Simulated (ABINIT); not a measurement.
Planning a run of ABINIT 10.8.3 on SnS2 (P6_3mc). The input:

```
acell 3*1.0 Angstrom
rprim 
  3.675846880480 -0.000000000020 0.000000000000
  -1.837923440222 3.183376778928 0.000000000000
  0.000000000000 0.000000000000 12.338948620000
ntypat 2
znucl 50 16
natom 6
typat 1 1 2 2 2 2
xred 
  0.333333333333 0.666666666667 0.625000000000
  0.666666666667 0.333333333333 0.125000000000
  0.666666666667 0.333333333333 0.743404120000
  0.333333333333 0.666666666667 0.243404120000
  0.000000000000 0.000000000000 0.006587810000
  0.000000000000 0.000000000000 0.506587810000
pp_dirpath "pseudos"
pseudos "Sn.upf, S.upf"
ecut 38
ngkpt 3 3 1
nshiftk 1
shiftk 0 0 0
kptopt 1
chksymbreak 0
istwfk *1
occopt 1
irdwfk 1
optdriver 4
nband 306
gwcalctyp 0
ecutsigx 38
symsigma 1
nkptgw 2
kptgw 
  0.0000000000 0.0000000000 0.0000000000
  0.3333333333 0.0000000000 0.0000000000
bdgw 
  32 36
  33 36
ecuteps 4.44
irdscr 1
ppmodel 1
indata_prefix "in"
outdata_prefix "out"
tmpdata_prefix "tmp"
```

```sh
OMP_NUM_THREADS=1 mpirun -n 4 abinit run.abi > log
```

**Question.** How long will it take on 4 MPI ranks of Arm Neoverse V1, shared host, and how much memory?

It took 37 s; on shared hardware allow 19 s to 74 s. Peak host memory was 1.5 GiB.

[Paths, hosts, dates, memory and timing lines, banners, echoed tables and standing remarks are left out of the program output.]

[Logs are printed without paths, hosts, clocks, repeated set-up lines and the standing remarks that a program may print on its own settings, such as how far it seeks lower states.]

[Runs of the session that timed out or met a known fault of the program may be left out.]

[Hosts, paths, dates, database ids (printed as entryN), source tags and the programs' standing remarks are cut or masked in the printed files.]

[G0W0 gaps are taken among the corrected bands and points alone; a level outside them can change the order at an edge.]

[Where the unnamed code stands beside ABINIT at settings called matched, ABINIT's density can come from a denser mesh and the files from another edition; pairs whose starting gaps differed by over 0.03 eV were left out, so agreement reads better than it is.]
